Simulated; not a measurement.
# BaNaLaWO6 (F-43m): the gap up the ladder of methods

Which level of theory is worth its cost for the gap of BaNaLaWO6 (F-43m)?

Program: an electronic-structure code. Level of theory: density functionals, hybrids and G0W0, plane waves, PAW. Results are calculated unless marked as measured.

## 1. Set-up

The structure is cubic, space group F-43m (No. 216). The conventional cell has a = 8.647 Å, b = 8.647 Å, c = 8.647 Å, α = 90.00°, β = 90.00°, γ = 90.00°. Na has 12 O at 3.07 Å nearest. Ba has 12 O at 3.07 Å nearest. La has 6 O at 2.38 Å nearest. Nearest to W lie 6 O at 1.94 Å. O has 1 W at 1.94 Å and 1 La at 2.38 Å and 2 Ba at 3.07 Å and 2 Na at 3.07 Å nearest. Farther neighbours and most contacts between anions are not listed.

The cell is the Materials Project's (PBE, PBE+U or r2SCAN) relaxed one; the ions were relaxed with PBE or PBE+U in the database cell. Spin-orbit coupling is left out unless a step names it.

## 2. LDA on the 6×6×6 mesh

This step: DFT, LDA, plane waves, PAW; PAW set soft_1.

input.yaml

```yaml
crystal:
  lattice:
    - [0.0, 4.32373871, 4.32373871]
    - [4.32373871, 0.0, 4.32373871]
    - [4.32373871, 4.32373871, 0.0]
  atoms:
    - { symbol: Na, position: [0.75, 0.75, 0.75] }
    - { symbol: Ba, position: [0.25, 0.25, 0.25] }
    - { symbol: La, position: [0.0, 0.0, 0.0] }
    - { symbol: W, position: [0.5, 0.5, 0.5] }
    - { symbol: O, position: [0.7244845028, 0.2755154972, 0.2755154972] }
    - { symbol: O, position: [0.2755154972, 0.7244845028, 0.7244845028] }
    - { symbol: O, position: [0.7244845028, 0.7244845028, 0.2755154972] }
    - { symbol: O, position: [0.2755154972, 0.2755154972, 0.7244845028] }
    - { symbol: O, position: [0.2755154972, 0.7244845028, 0.2755154972] }
    - { symbol: O, position: [0.7244845028, 0.2755154972, 0.7244845028] }
kpoints:
  mp_grid: { grid: [6, 6, 6] }
  band_path:
    path:
      - [0.0, 0.0, 0.0]
      - [-0.5, -0.5, 0.0]
      - [-0.375, -0.375, 0.25]
      - [-0.375, 0.0, 0.375]
      - [0.0, 0.0, 0.5]
      - [-0.5, -0.25, 0.25]
    npoints: 1
hamiltonian:
  xc: lda
  pseudopotentials: { kind: paw, paw: { folder: soft_1 }, xc_functional: pbe }
scf:
  occupations: { method: fixed }
  n_extra_bands: 7
output:
  eigenvalues: true
  forces: true
  stress: true
```

Run with:

```sh
dft run input.yaml --threads 2 --pin off --max-ram 92160MiB --backend cuda --events-out ev --progress --plain --runs-dir out --devices 1 --max-vram 13GiB
```

Numbers of over 12 decimals in the logs are rounded to 6 here.

Output:

```text
scf.n_extra_bands = 7 over 40 filled bands (N_el = 80.0): the run solves 47 bands
GPUs: using 1 of 1 available (devices: 1).
Engine: dft, x86_64-unknown-linux-gnu
Pseudopotentials: kind: paw
Pseudopotential: Na, paw, valence charge 9, recommended cutoff 420 eV (normal), soft_1/Na.paw
Pseudopotential: Ba, paw, valence charge 10, recommended cutoff 420 eV (normal), soft_1/Ba.paw
Pseudopotential: La, paw, valence charge 11, recommended cutoff 420 eV (normal), soft_1/La.paw
Pseudopotential: W, paw, valence charge 14, recommended cutoff 420 eV (normal), soft_1/W.paw
Pseudopotential: O, paw, valence charge 6, recommended cutoff 420 eV (normal), soft_1/O.paw
Functional definition: SPW92
  exchange = slater_x
  correlation = pw_c
device memory: the entry about to start is reckoned to put 3.2 GiB on a device that reports 27.4 GiB free (of which the cap on the GPU budget leaves the run 13.0 GiB)
GPU FFT provider: cuFFT
GPU libraries: cuBLAS 13.8.2, cuFFT 12.4.0, cuSOLVER 12.3.4
Crystal: 10 atoms, lattice volume = 161.662 Å³
Basis set: ecut = 420 eV, 3143 PW (Γ)
Bands: 47, of which v1, the nominal top of the filled ones, is band 40 counted from 1 (39 counted from 0)
Symmetry: 24 space group operations
Space group: F-43m (ITA 216), of the structure as read, at distance tolerance 5.4e-5 Å
k-points: 16 of 216 (time reversal used)
Non-local potential: Na, projectors of the file, l = 0: 3, l = 1: 2, l = 2: 1
Non-local potential: Ba, projectors of the file, l = 0: 3, l = 1: 2, l = 2: 2, l = 3: 2
Non-local potential: La, projectors of the file, l = 0: 3, l = 1: 2, l = 2: 2, l = 3: 3
Non-local potential: W, projectors of the file, l = 0: 3, l = 1: 2, l = 2: 2, l = 3: 1
Non-local potential: O, projectors of the file, l = 0: 2, l = 1: 2, l = 2: 1
PAW form: soft (Blöchl's): semilocal exchange-correlation on the pseudo side does not see the compensation charge
PAW frozen core: Na, regenerated for the run's functional, and the local potential with it (the file was generated under x = pbe(κ = 0.804, μ = 0.219515), c = pbe(β = 0.066725))
PAW frozen core: Ba, regenerated for the run's functional, and the local potential with it (the file was generated under x = pbe(κ = 0.804, μ = 0.219515), c = pbe(β = 0.066725))
PAW frozen core: La, regenerated for the run's functional, and the local potential with it (the file was generated under x = pbe(κ = 0.804, μ = 0.219515), c = pbe(β = 0.066725))
PAW frozen core: W, regenerated for the run's functional, and the local potential with it (the file was generated under x = pbe(κ = 0.804, μ = 0.219515), c = pbe(β = 0.066725))
PAW frozen core: O, regenerated for the run's functional, and the local potential with it (the file was generated under x = pbe(κ = 0.804, μ = 0.219515), c = pbe(β = 0.066725))
PAW one-centre angular grid: Na, 110 points (default); XC on 64 Gauss nodes
PAW one-centre angular grid: Ba, 194 points (default); XC on 64 Gauss nodes
PAW one-centre angular grid: La, 590 points (default); XC on 64 Gauss nodes
PAW one-centre angular grid: W, 590 points (default); XC on 64 Gauss nodes
PAW one-centre angular grid: O, 110 points (default); XC on 64 Gauss nodes
Initial density: superposition of atomic densities (chi_scale 0.1, normalization cell, long waves kept (reshape's long-wave potential 0.02 eV rms))
Initial wavefunctions: pseudopotential atomic-orbital guess
GPU buffer pool allocated for 91125 grid points (all kernels)
GPU transforms: local potential and band sums: pruned to the plane-wave sphere, on 45×45×45
Functional: x = slater, c = lda
SCF iter   1: F=—  HF=-26805.840576 eV  |F-HF|=—  |Δ(HF+E_count)|=         —  Δρ=1.14e-1  dr2=6.12e1  ethr=3.10e-3  ⟨swp⟩=4.1  Hψ=2339  notcnv=0  defer=44
preconditioner: auto → Resta (q_TF=auto, 2.426 Å⁻¹)  ε∞=8.0  [insulator: Δε(μ)=0.721 eV  Ē_g=8.568 eV  n_scr=50 (ndim 8)  ℏωp=22.6 eV  f_vac=0.000  ε∞_Penn≈8.0]
SCF iter   2: F=—  HF=-26797.579463 eV  |F-HF|=—  |Δ(HF+E_count)|=    8.26e0  Δρ=5.37e-2  dr2=5.50e0  ethr=3.10e-3  ⟨swp⟩=5.4  Hψ=2261  notcnv=0  defer=69
SCF iter   3: F=—  HF=-26796.379676 eV  |F-HF|=—  |Δ(HF+E_count)|=    1.20e0  Δρ=2.48e-2  dr2=8.50e-1  ethr=3.10e-3  ⟨swp⟩=3.3  Hψ=1563  notcnv=0  defer=70
SCF iter   4: F=—  HF=-26796.151770 eV  |F-HF|=—  |Δ(HF+E_count)|=   2.28e-1  Δρ=1.12e-2  dr2=2.74e-1  ethr=1.06e-3  ⟨swp⟩=3.2  Hψ=1313  notcnv=0  defer=69
SCF iter   5: F=—  HF=-26796.073831 eV  |F-HF|=—  |Δ(HF+E_count)|=   7.79e-2  Δρ=3.05e-3  dr2=3.37e-2  ethr=3.42e-4  ⟨swp⟩=3.1  Hψ=1600  notcnv=0  defer=68
SCF iter   6: F=—  HF=-26796.065178 eV  |F-HF|=—  |Δ(HF+E_count)|=   8.65e-3  Δρ=7.79e-4  dr2=2.49e-3  ethr=4.21e-5  ⟨swp⟩=3.0  Hψ=1229  notcnv=0  defer=73
SCF iter   7: F=—  HF=-26796.064283 eV  |F-HF|=—  |Δ(HF+E_count)|=   8.95e-4  Δρ=4.91e-4  dr2=4.82e-4  ethr=3.11e-6  ⟨swp⟩=3.0  Hψ=1436  notcnv=0  defer=73
SCF iter   8: F=—  HF=-26796.064103 eV  |F-HF|=—  |Δ(HF+E_count)|=   1.79e-4  Δρ=1.64e-4  dr2=9.10e-5  ethr=6.03e-7  ⟨swp⟩=2.0  Hψ=1136  notcnv=0  defer=72
SCF iter   9: F=—  HF=-26796.064176 eV  |F-HF|=—  |Δ(HF+E_count)|=   7.24e-5  Δρ=6.44e-5  dr2=9.99e-6  ethr=1.14e-7  ⟨swp⟩=2.0  Hψ=1376  notcnv=0  defer=72
SCF iter  10: F=—  HF=-26796.064175 eV  |F-HF|=—  |Δ(HF+E_count)|=   1.34e-6  Δρ=2.46e-5  dr2=1.36e-6  ethr=1.25e-8  ⟨swp⟩=2.0  Hψ=1284  notcnv=0  defer=73
SCF iter  11: F=-26796.064174 eV  HF=-26796.064174 eV  |F-HF|=1.79e-8  |Δ(HF+E_count)|=   3.18e-7  Δρ=4.26e-6  dr2=4.68e-8  ethr=1.25e-10  ⟨swp⟩=17.9  Hψ=5102  notcnv=0
SCF 1 converged in 11 iterations: F = -26796.064174 eV  dr2 = 4.68e-8
[...]
device memory: the entry about to start is reckoned to put 2.2 GiB on a device that reports 44.4 GiB free (of which the cap on the GPU budget leaves the run 13.0 GiB)
NSCF: frozen V_eff on 6 k-points
SCF converged after 11 iterations
Free energy (F): -26796.064174 eV
Harris-Foulkes:  -26796.064174 eV  (|F-HF|=1.79e-8)
Internal energy: -26796.064174 eV  (E = F + TS)
E sigma→0 (E₀):  -26796.064174 eV
Fermi energy:    6.969678 eV
--- Per-component energies (eV) ---
  E_band       = -578.893279
  E_kinetic    = 1872.378666
  E_local      = -5607.409039  (includes V_loc(G=0)·N_el)
  E_nonlocal   = 771.055685
  E_hartree    = 2063.136922
  E_xc         = -1060.078481
  E_vxc        = -1091.382542  (∫ρ·V_xc dr)
  E_paw        = -19778.072706  (= ΣΔE_a)
  E_vpaw       = -649.809257  (= ΣTr[D̂ρ^β])
  E_aug_tail   = 0.004778  (compensation charges beyond the density's cutoff)
  E_ewald      = -5058.690013
  E_core_change = 1.610014  (= ΣΔE_core)
  E_smearing   = -0.000000  (= −TS)
  E_closure    = -0.000000  (closes the sum)
  Σ components = -26796.064174   (vs F -26796.064174, Δ=0.00e0)
--- Forces (eV/Å), atoms counted from 1 ---
  atom   1  Na    -0.00000000     0.00000000     0.00000000
  atom   2  Ba     0.00000000    -0.00000000    -0.00000000
  atom   3  La     0.00000000    -0.00000000     0.00000000
  atom   4  W     -0.00000000     0.00000000     0.00000000
  atom   5  O      0.33262669    -0.00000000    -0.00000000
  atom   6  O     -0.33262669     0.00000000    -0.00000000
  atom   7  O     -0.00000000     0.00000000    -0.33262669
  atom   8  O      0.00000000    -0.00000000     0.33262669
  atom   9  O     -0.00000000     0.33262669     0.00000000
  atom  10  O     -0.00000000    -0.33262669     0.00000000
  max |Σ_I F_I| component: 1.17e-16 eV/Å
--- Stress (GPa, compression-positive) ---
       -8.728783      -0.000000      -0.000000
        0.000000      -8.728783       0.000000
       -0.000000       0.000000      -8.728783
  P = ⅓ Tr σ = -8.7288 GPa (-87.288 kbar)
--- Band table (eV; the first three rows and the last of 16) ---
  k-point 0: bands = [... 36 lower, 6.3994, 6.9697, 6.9697, 6.9697, 9.5379, 9.5379, 9.5379, 10.7509, ... 3 higher]
  k-point 1: bands = [... 36 lower, 6.2121, 6.8874, 6.8874, 6.9110, 9.6844, 9.7446, 9.7446, 11.0852, ... 3 higher]
  k-point 2: bands = [... 36 lower, 6.0911, 6.7108, 6.7108, 6.7722, 10.0106, 10.1338, 10.1338, 11.7933, ... 3 higher]
  k-point 15: bands = [... 36 lower, 6.2230, 6.3952, 6.4809, 6.8328, 9.7727, 10.5262, 10.8743, 12.1188, ... 3 higher]
```

Elapsed: 11 s, on 1 × NVIDIA H100 80GB HBM3 (shared by 6 runs) with 2 threads of AMD EPYC 7R13 (Zen 3), shared host; peak memory 0.99 GiB; 17 s of CPU time.

Reading the cycles: dr2 is the Hartree energy of the density residual (eV), the measure of convergence; HF is the Harris–Foulkes estimate of the energy, which meets the free energy F at convergence.

Numbers from this step:

```
pressure             : -8.729 GPa
gap                  : 2.392 eV
valence top at       : Γ
conduction bottom at : X
least direct gap     : 2.414 eV
```

The gap is indirect, with the least direct gap 0.02 eV higher. The pressure of -9 GPa says that this functional would shrink the cell; it is kept.

## 3. PBEsol on the 6×6×6 mesh

This step: DFT, PBEsol, plane waves, PAW; PAW set soft_1.

input.yaml: that of step 2 with these lines changed.

```diff
@@ -28,3 +28,3 @@
 hamiltonian:
-  xc: lda
+  xc: pbesol
   pseudopotentials: { kind: paw, paw: { folder: soft_1 }, xc_functional: pbe }
@@ -37 +37,5 @@
   stress: true
+  write_density: true
+  write_potential: true
+  elf: true
+  volumetric_format: npy
```

Output:

```text
[...]
GPUs: using 1 of 1 available (devices: 1).
[...]
GPU FFT provider: cuFFT
GPU libraries: cuBLAS 13.8.2, cuFFT 12.4.0, cuSOLVER 12.3.4
Crystal: 10 atoms, lattice volume = 161.662 Å³
Basis set: ecut = 420 eV, 3143 PW (Γ), exchange–correlation on 90×90×90 points (8 copies of the dense FFT grid, shifted against one another)
Bands: 47, of which v1, the nominal top of the filled ones, is band 40 counted from 1 (39 counted from 0)
Symmetry: 24 space group operations
[...]
k-points: 16 of 216 (time reversal used)
[...]
GPU buffer pool allocated for 91125 grid points (all kernels)
[...]
SCF iter   1: F=—  HF=-27143.305852 eV  |F-HF|=—  |Δ(HF+E_count)|=         —  Δρ=1.10e-1  dr2=5.71e1  ethr=3.10e-3  ⟨swp⟩=4.1  Hψ=2337  notcnv=0  defer=44
[...]
atom   5  O      0.15800223    -0.00000000    -0.00000000
  atom   6  O     -0.15800223     0.00000000    -0.00000000
  atom   7  O     -0.00000000     0.00000000    -0.15800223
  atom   8  O      0.00000000    -0.00000000     0.15800223
  atom   9  O     -0.00000000     0.15800223     0.00000000
  atom  10  O     -0.00000000    -0.15800223     0.00000000
  max |Σ_I F_I| component: 4.92e-18 eV/Å
--- Stress (GPa, compression-positive) ---
       -5.416146      -0.000000      -0.000000
        0.000000      -5.416146       0.000000
       -0.000000       0.000000      -5.416146
  P = ⅓ Tr σ = -5.4161 GPa (-54.161 kbar)
--- Band table (eV; the first three rows and the last of 16) ---
  k-point 0: bands = [... 36 lower, 6.6535, 7.2200, 7.2200, 7.2200, 9.8323, 9.8323, 9.8323, 11.1463, ... 3 higher]
  k-point 1: bands = [... 36 lower, 6.4655, 7.1386, 7.1386, 7.1615, 9.9820, 10.0391, 10.0391, 11.4794, ... 3 higher]
  k-point 2: bands = [... 36 lower, 6.3449, 6.9633, 6.9633, 7.0230, 10.3188, 10.4307, 10.4307, 12.1552, ... 3 higher]
  k-point 15: bands = [... 36 lower, 6.4780, 6.6504, 6.7388, 7.0846, 10.0776, 10.8254, 11.1689, 12.4096, ... 3 higher]
[key lines of the parts left out:]
SCF converged after 11 iterations
Free energy (F): -27133.865520 eV
Fermi energy:    7.220016 eV
```

It took 7.2 s on 1 × NVIDIA H100 80GB HBM3 (shared by 6 runs) with 2 threads; peak memory 1 GiB; 8.1 s of CPU time.

This step gave:

* pressure: -5.416 GPa
* gap: 2.448 eV
* valence top at: Γ
* conduction bottom at: X
* least direct gap: 2.469 eV

The gap stands +0.06 eV against LDA.

## 4. PBE on the 6×6×6 mesh

This step: DFT, PBE, plane waves, PAW; PAW set soft_1.

input.yaml, the sections that differ from step 3:

```yaml
kpoints:
  mp_grid: { grid: [6, 6, 6] }
  band_path:
    path:
      - [[0.0, 0.0, 0.0], [-0.5, -0.5, 0.0], [-0.375, -0.375, 0.25]]
      - [[-0.375, 0.0, 0.375], [0.0, 0.0, 0.0], [0.0, 0.0, 0.5], [-0.5, -0.25, 0.25], [-0.5, -0.5, 0.0]]
    npoints: 10
hamiltonian:
  xc: pbe
  pseudopotentials: { kind: paw, paw: { folder: soft_1 } }
scf:
  occupations: { method: fermi_dirac, width: 0.02 }
  n_extra_bands: 7
# crystal, output: as in step 3
```

Output:

```text
[...]
GPUs: using 1 of 1 available (devices: 1).
[...]
GPU FFT provider: cuFFT
GPU libraries: cuBLAS 13.8.2, cuFFT 12.4.0, cuSOLVER 12.3.4
Crystal: 10 atoms, lattice volume = 161.662 Å³
Basis set: ecut = 420 eV, 3143 PW (Γ), exchange–correlation on 90×90×90 points (8 copies of the dense FFT grid, shifted against one another)
[...]
k-point 0: bands = [... 36 lower, 6.7962, 7.3611, 7.3611, 7.3611, 10.0465, 10.0465, 10.0465, 11.3639, ... 3 higher]
  k-point 1: bands = [... 36 lower, 6.6121, 7.2814, 7.2814, 7.3036, 10.1923, 10.2467, 10.2467, 11.6890, ... 3 higher]
  k-point 2: bands = [... 36 lower, 6.4999, 7.1097, 7.1097, 7.1675, 10.5192, 10.6266, 10.6266, 12.3354, ... 3 higher]
  k-point 15: bands = [... 36 lower, 6.6310, 6.7949, 6.8855, 7.2281, 10.2820, 11.0086, 11.3401, 12.5514, ... 3 higher]
[key lines of the parts left out:]
SCF converged after 11 iterations
Free energy (F): -27488.223689 eV
Fermi energy:    8.634064 eV
P = ⅓ Tr σ = -1.4368 GPa (-14.368 kbar)
```

Elapsed: 14 s, on 1 × NVIDIA H100 80GB HBM3 (shared by 6 runs) with 2 threads; peak memory 1.1 GiB; 14 s of CPU time.

Numbers from this step:

```
pressure             : -1.437 GPa
gap                  : 2.524 eV
valence top at       : Γ
conduction bottom at : X
least direct gap     : 2.545 eV
```

The gap stands +0.13 eV against LDA.

## 5. PBE+SOC on the 6×6×6 mesh

The many-body steps leave out spin-orbit coupling, so its effect is taken from a two-component run, with twice the bands.

This step: DFT, PBE with spin-orbit coupling, plane waves, PAW; PAW set soft_1.

input.yaml: that of step 4 with these lines changed.

```diff
@@ -20,11 +20,18 @@
     path:
-      - [[0.0, 0.0, 0.0], [-0.5, -0.5, 0.0], [-0.375, -0.375, 0.25]]
-      - [[-0.375, 0.0, 0.375], [0.0, 0.0, 0.0], [0.0, 0.0, 0.5], [-0.5, -0.25, 0.25], [-0.5, -0.5, 0.0]]
-    npoints: 10
+      - [0.0, 0.0, 0.0]
+      - [-0.5, -0.5, 0.0]
+      - [-0.375, -0.375, 0.25]
+      - [-0.375, 0.0, 0.375]
+      - [0.0, 0.0, 0.5]
+      - [-0.5, -0.25, 0.25]
+    npoints: 1
 hamiltonian:
   xc: pbe
-  pseudopotentials: { kind: paw, paw: { folder: soft_1 } }
+  pseudopotentials: { kind: paw_fr, paw: { folder: soft_1 } }
 scf:
-  occupations: { method: fermi_dirac, width: 0.02 }
-  n_extra_bands: 7
+  occupations: { method: fixed }
+  n_extra_bands: 14
+magnetization:
+  noncollinear: true
+  spin_orbit: true
 output:
@@ -33,5 +40 @@
   stress: true
-  write_density: true
-  write_potential: true
-  elf: true
-  volumetric_format: npy
```

Output:

```text
[...]
GPUs: using 1 of 1 available (devices: 1).
[...]
non-collinear run that drives no moment, with spin-orbit: no starting moment large enough to seed its density (crystal.atoms[].spin), no starting occupations that ask for one, no magnetisation constraint and no magnetic field, so the semilocal B_xc is pinned to zero
[...]
k-point 1: bands = [... 76 lower, 7.2842, 7.2847, 7.2981, 7.2981, 10.0923, 10.0923, 10.1334, 10.1357, ... 10 higher]
  k-point 2: bands = [... 76 lower, 7.1191, 7.1193, 7.1609, 7.1609, 10.4200, 10.4200, 10.5061, 10.5072, ... 10 higher]
  k-point 15: bands = [... 76 lower, 6.8739, 6.8834, 7.2186, 7.2257, 10.2316, 10.2689, 10.9500, 10.9710, ... 10 higher]
[key lines of the parts left out:]
SCF converged after 12 iterations
Magnetization: |M| = 0.0000 μB,  M = (+0.0000, +0.0000, +0.0000) μB
Free energy (F): -27522.945602 eV
Fermi energy:    7.359350 eV
P = ⅓ Tr σ = -1.5038 GPa (-15.038 kbar)
```

The job ended after 15 s (1 × NVIDIA H100 80GB HBM3 (shared by 6 runs) with 2 threads; peak memory 1.2 GiB).

Numbers from this step:

- pressure: -1.504 GPa
- gap: 2.506 eV
- valence top at: Γ
- conduction bottom at: X
- least direct gap: 2.532 eV

The gap stands −0.02 eV against PBE.

## 6. r2SCAN on the 6×6×6 mesh

The meta-GGA depends on the orbitals through the kinetic-energy density, which usually opens the gap somewhat.

This step: DFT, r2SCAN, plane waves, PAW; PAW set soft_1.

input.yaml: that of step 5 with these lines changed.

```diff
@@ -28,10 +28,7 @@
 hamiltonian:
-  xc: pbe
-  pseudopotentials: { kind: paw_fr, paw: { folder: soft_1 } }
+  xc: r2scan
+  pseudopotentials: { kind: paw, paw: { folder: soft_1 } }
 scf:
   occupations: { method: fixed }
-  n_extra_bands: 14
-magnetization:
-  noncollinear: true
-  spin_orbit: true
+  n_extra_bands: 7
 output:
```

Output:

```text
[...]
GPUs: using 1 of 1 available (devices: 1).
[...]
GPU FFT provider: cuFFT
GPU libraries: cuBLAS 13.8.2, cuFFT 12.4.0, cuSOLVER 12.3.4
Crystal: 10 atoms, lattice volume = 161.662 Å³
Basis set: ecut = 500 eV, 4111 PW (Γ), exchange–correlation on 180×180×180 points (64 copies of the dense FFT grid, shifted against one another)
[...]
k-point 0: bands = [... 36 lower, 6.4359, 7.0186, 7.0186, 7.0186, 10.0605, 10.0605, 10.0605, 11.6663, ... 3 higher]
  k-point 1: bands = [... 36 lower, 6.2497, 6.9391, 6.9391, 6.9602, 10.2079, 10.2563, 10.2563, 11.9865, ... 3 higher]
  k-point 2: bands = [... 36 lower, 6.1374, 6.7668, 6.7668, 6.8217, 10.5368, 10.6329, 10.6329, 12.6254, ... 3 higher]
  k-point 15: bands = [... 36 lower, 6.2788, 6.4372, 6.5386, 6.8846, 10.2949, 11.0049, 11.3179, 12.8569, ... 3 higher]
[key lines of the parts left out:]
SCF converged after 10 iterations
Free energy (F): -27540.436547 eV
Fermi energy:    7.018588 eV
P = ⅓ Tr σ = -4.2811 GPa (-42.811 kbar)
```

Run time: 24 s. Hardware: 1 × NVIDIA H100 80GB HBM3 (shared by 6 runs) with 2 threads; peak memory 1.2 GiB.

Numbers from this step:

```yaml
pressure: -4.281 GPa
gap: 2.887 eV
valence_top_at: Γ
conduction_bottom_at: X
least_direct_gap: 2.908 eV
```

The gap stands +0.50 eV against LDA.

(Continued in part 2 of 2.)

[Paths, hosts, dates, memory and timing lines, banners, echoed tables and standing remarks are left out of the program output.]

[Logs are printed without paths, hosts, clocks, repeated set-up lines and the standing remarks that a program may print on its own settings, such as how far it seeks lower states.]

[Runs of the session that timed out or met a known fault of the program may be left out.]

[Cells called generated may have been cut or substituted from an entry of the Crystallography Open Database or the Materials Project.]

[Hosts, paths, dates, database ids (printed as entryN), source tags and the programs' standing remarks are cut or masked in the printed files.]
